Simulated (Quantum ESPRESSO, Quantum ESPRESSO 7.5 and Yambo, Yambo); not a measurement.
# How the form of the self-energy moves the gap of SnS2 (Berndtite-2T)

Wanted: the gap of SnS2 (Berndtite-2T) under several approximations.

Program: Quantum ESPRESSO 7.5 and Yambo 5.3.0. Level of theory: PBE and many-body steps on it, plane waves. Results are calculated unless marked as measured.

This is a report of a sequence of runs, with most program output left out.

The database entry behind the starting cell differs from later determinations by our own check (c about 0.5 % short), so it need not match the best structure at ambient conditions.

### Step 1. The structure

The structure is trigonal, space group P-3m1 (No. 164). The conventional cell has a = 3.639 Å, b = 3.639 Å, c = 5.868 Å, α = 90.00°, β = 90.00°, γ = 120.00°. Nearest to Sn lie 6 S at 2.56 Å. S has 3 Sn at 2.56 Å nearest. Farther neighbours and most contacts between anions are not listed.

The cell and positions come from the Crystallography Open Database and are kept as given unless a step says otherwise.

### Step 2. Empty states on the mesh, 6×6×4 mesh, 217 bands

This step: Quantum ESPRESSO 7.5; DFT, PBE, plane waves, norm-conserving pseudopotentials.

The sums over transitions need many empty states on a uniform mesh; this step solves for them.

Input file pw.in:

```
&control
  calculation = 'nscf'
  prefix = 'x'
  outdir = 'o'
  pseudo_dir = 'pseudo'
/
&system
  ibrav = 0
  nat = 3
  ntyp = 2
  ecutwfc = 84.0
  nbnd = 217
  force_symmorphic = .true.
/
&electrons
  conv_thr = 1e-9
  electron_maxstep = 80
  diago_full_acc = .true.
  diago_thr_init = 5e-6
/
ATOMIC_SPECIES
  Sn 118.71 Sn.upf
  S 32.06 S.upf
CELL_PARAMETERS angstrom
  3.6390000000 -0.0000000000 0.0000000000
  -1.8195000000 3.1514664444 0.0000000000
  0.0000000000 0.0000000000 5.8680000000
ATOMIC_POSITIONS crystal
  Sn 0.0000000000 0.0000000000 0.0000000000
  S 0.3333333333 0.6666666667 0.2500000000
  S 0.6666666667 0.3333333333 0.7500000000
K_POINTS automatic
  6 6 4 0 0 0
```

Run with:

```sh
> OMP_NUM_THREADS=1 mpirun -n 8 pw.x -nk 4 -in pw.in > pw.out
```

Elapsed: 40 s, on 8 MPI ranks of AMD EPYC 7R43, shared host; peak memory 0.93 GiB.

This step gave:

| Item | Value |
| --- | --- |
| gap | 1.461 eV |
| k of the valence top | 0, 0, 0 |
| k of the conduction bottom | 0, -0.5, 0.25 |
| least direct gap | 1.946 eV |
| k points computed | 24 |
| lowest point of the top converged band, above the valence top | 109.4994 eV |

On this mesh the gap is 1.461 eV.

The density comes from a self-consistent run that is not shown.

### Step 3. Conversion and set-up

This step: Yambo 5.3.0; conversion and set-up on PBE, plane waves, norm-conserving pseudopotentials.

The states are converted to the many-body program's format and the q mesh is built.

Run with:

```sh
> (cd o/x.save; p2y > p2y.log; mv SAVE ../..); yambo > setup.log
```

### Step 4. G0W0, Godby-Needs plasmon pole

Now the one-shot GW correction: screening in the RPA, then the self-energy of the levels asked for.

This step: G0W0 on PBE, plane waves, norm-conserving pseudopotentials.

Input file gw2.in:

```
HF_and_locXC
gw0
dyson
ppa
em1d
rim_cut
RandQpts= 1000000
RandGvec= 1 RL
EXXRLvcs= 84 Ry
VXCRLvcs= 336 Ry
Chimod= "HARTREE"
% BndsRnXp
 1 | 98 |
%
NGsBlkXp= 9 Ry
% LongDrXp
 1 | 1 | 1 |
%
% GbndRnge
 1 | 98 |
%
DysSolver= "n"
ExtendOut
PPAPntXp= 27.21138 eV
% QPkrange
 1 | 1 | 16 | 19 |
 11 | 11 | 16 | 19 |
%
```

Run with:

```sh
> OMP_NUM_THREADS=1 mpirun -n 8 yambo -F gw2.in -J gw2 -C gw2 > gw2.log
```

This step gave:

```
G0W0 gap on the points computed              : 2.442 eV
starting gap on the mesh                     : 1.461 eV
k of the valence top                         : 0, 0, 0
k of the conduction bottom                   : 0, -0.5, 0.25
least direct G0W0 gap on the computed points : 2.895 eV
Z at the valence top                         : 0.7724
Z at the conduction bottom                   : 0.8005
```

The gap on the mesh goes from 1.46 eV to 2.44 eV, a correction of +0.98 eV.

### Step 5. One-shot COHSEX

This step: one-shot COHSEX on PBE, plane waves, norm-conserving pseudopotentials.

Input file gw4.in:

```
HF_and_locXC
gw0
dyson
cohsex
em1s
rim_cut
RandQpts= 1000000
RandGvec= 1 RL
EXXRLvcs= 84 Ry
VXCRLvcs= 336 Ry
Chimod= "HARTREE"
% BndsRnXs
 1 | 98 |
%
NGsBlkXs= 9 Ry
% LongDrXs
 1 | 1 | 1 |
%
% GbndRnge
 1 | 98 |
%
DysSolver= "n"
ExtendOut
% QPkrange
 1 | 1 | 16 | 19 |
 11 | 11 | 16 | 19 |
%
```

Run with:

```sh
> OMP_NUM_THREADS=1 mpirun -n 8 yambo -F gw4.in -J gw4 -C gw4 > gw4.log
```

Numbers from this step:

| Quantity | Value |
| --- | --- |
| quasiparticle gap on the points computed | 3.073 eV |
| starting gap on the mesh | 1.461 eV |
| k of the valence top | 0, 0, 0 |
| k of the conduction bottom | 0, -0.5, 0.25 |
| least direct quasiparticle gap on the computed points | 3.437 eV |
| Z at the valence top | 1 |
| Z at the conduction bottom | 1 |

Against G0W0 in Yambo (6×6×4 mesh, 98 bands, screening to 122.5 eV, Godby-Needs plasmon pole), the gap moves by +0.631 eV.

### Step 6. One-shot Hartree-Fock

This step: one-shot Hartree-Fock on PBE, plane waves, norm-conserving pseudopotentials.

Input file gw5.in:

```
HF_and_locXC
rim_cut
RandQpts= 1000000
RandGvec= 1 RL
EXXRLvcs= 84 Ry
VXCRLvcs= 336 Ry
% QPkrange
 1 | 1 | 16 | 19 |
 11 | 11 | 16 | 19 |
%
```

Run with:

```sh
> OMP_NUM_THREADS=1 mpirun -n 8 yambo -F gw5.in -J gw5 -C gw5 > gw5.log
```

Numbers from this step:

* quasiparticle gap on the mesh: 7.724 eV
* starting gap on the mesh: 1.461 eV
* k of the valence top: 0, 0, 0
* k of the conduction bottom: 0, -0.5, 0.25
* least direct quasiparticle gap on the computed points: 8.057 eV

Against G0W0 in Yambo (6×6×4 mesh, 98 bands, screening to 122.5 eV, Godby-Needs plasmon pole), the gap moves by +5.282 eV.

### Step 7. Side by side

```
                           run   mesh  bands  screening cutoff (eV)  DFT gap (eV)  gap on the mesh (eV)  direct (eV)
G0W0, Godby-Needs plasmon pole  6×6×4     98                  122.5         1.461                 2.442        2.895
               one-shot COHSEX  6×6×4     98                  122.5         1.461                 3.073        3.437
         one-shot Hartree-Fock  6×6×4      -                      -         1.461                 7.724        8.057
```

### Step 8. What came out

```
G0W0, Godby-Needs plasmon pole : 2.442 eV
one-shot COHSEX                : 3.073 eV
one-shot Hartree-Fock          : 7.724 eV
known limits                   : not at the basis limit; no spin-orbit coupling
```

In words: One-shot COHSEX: +0.631 eV against G0W0, Godby-Needs plasmon pole. One-shot Hartree-Fock: +5.282 eV against G0W0, Godby-Needs plasmon pole. Bare exchange alone opens the gap to 7.72 eV; against G0W0, correlation takes back 5.28 eV. Static COHSEX lies above G0W0: it lacks the factor Z and overstates the Coulomb hole of the filled states. Bands and cutoff are finite, so the gap is not at the basis limit. The miss can reach some tenths of an eV and take either sign; the mesh is an error of its own. The many-body steps are scalar-relativistic: spin-orbit coupling is not in them.

[Paths, hosts, dates, memory and timing lines, banners, echoed tables and standing remarks are left out of the program output.]

[Logs are printed without paths, hosts, clocks, repeated set-up lines and the standing remarks that a program may print on its own settings, such as how far it seeks lower states.]

[Runs of the session that timed out or met a known fault of the program may be left out.]

[Hosts, paths, dates, database ids (printed as entryN), source tags and the programs' standing remarks are cut or masked in the printed files.]
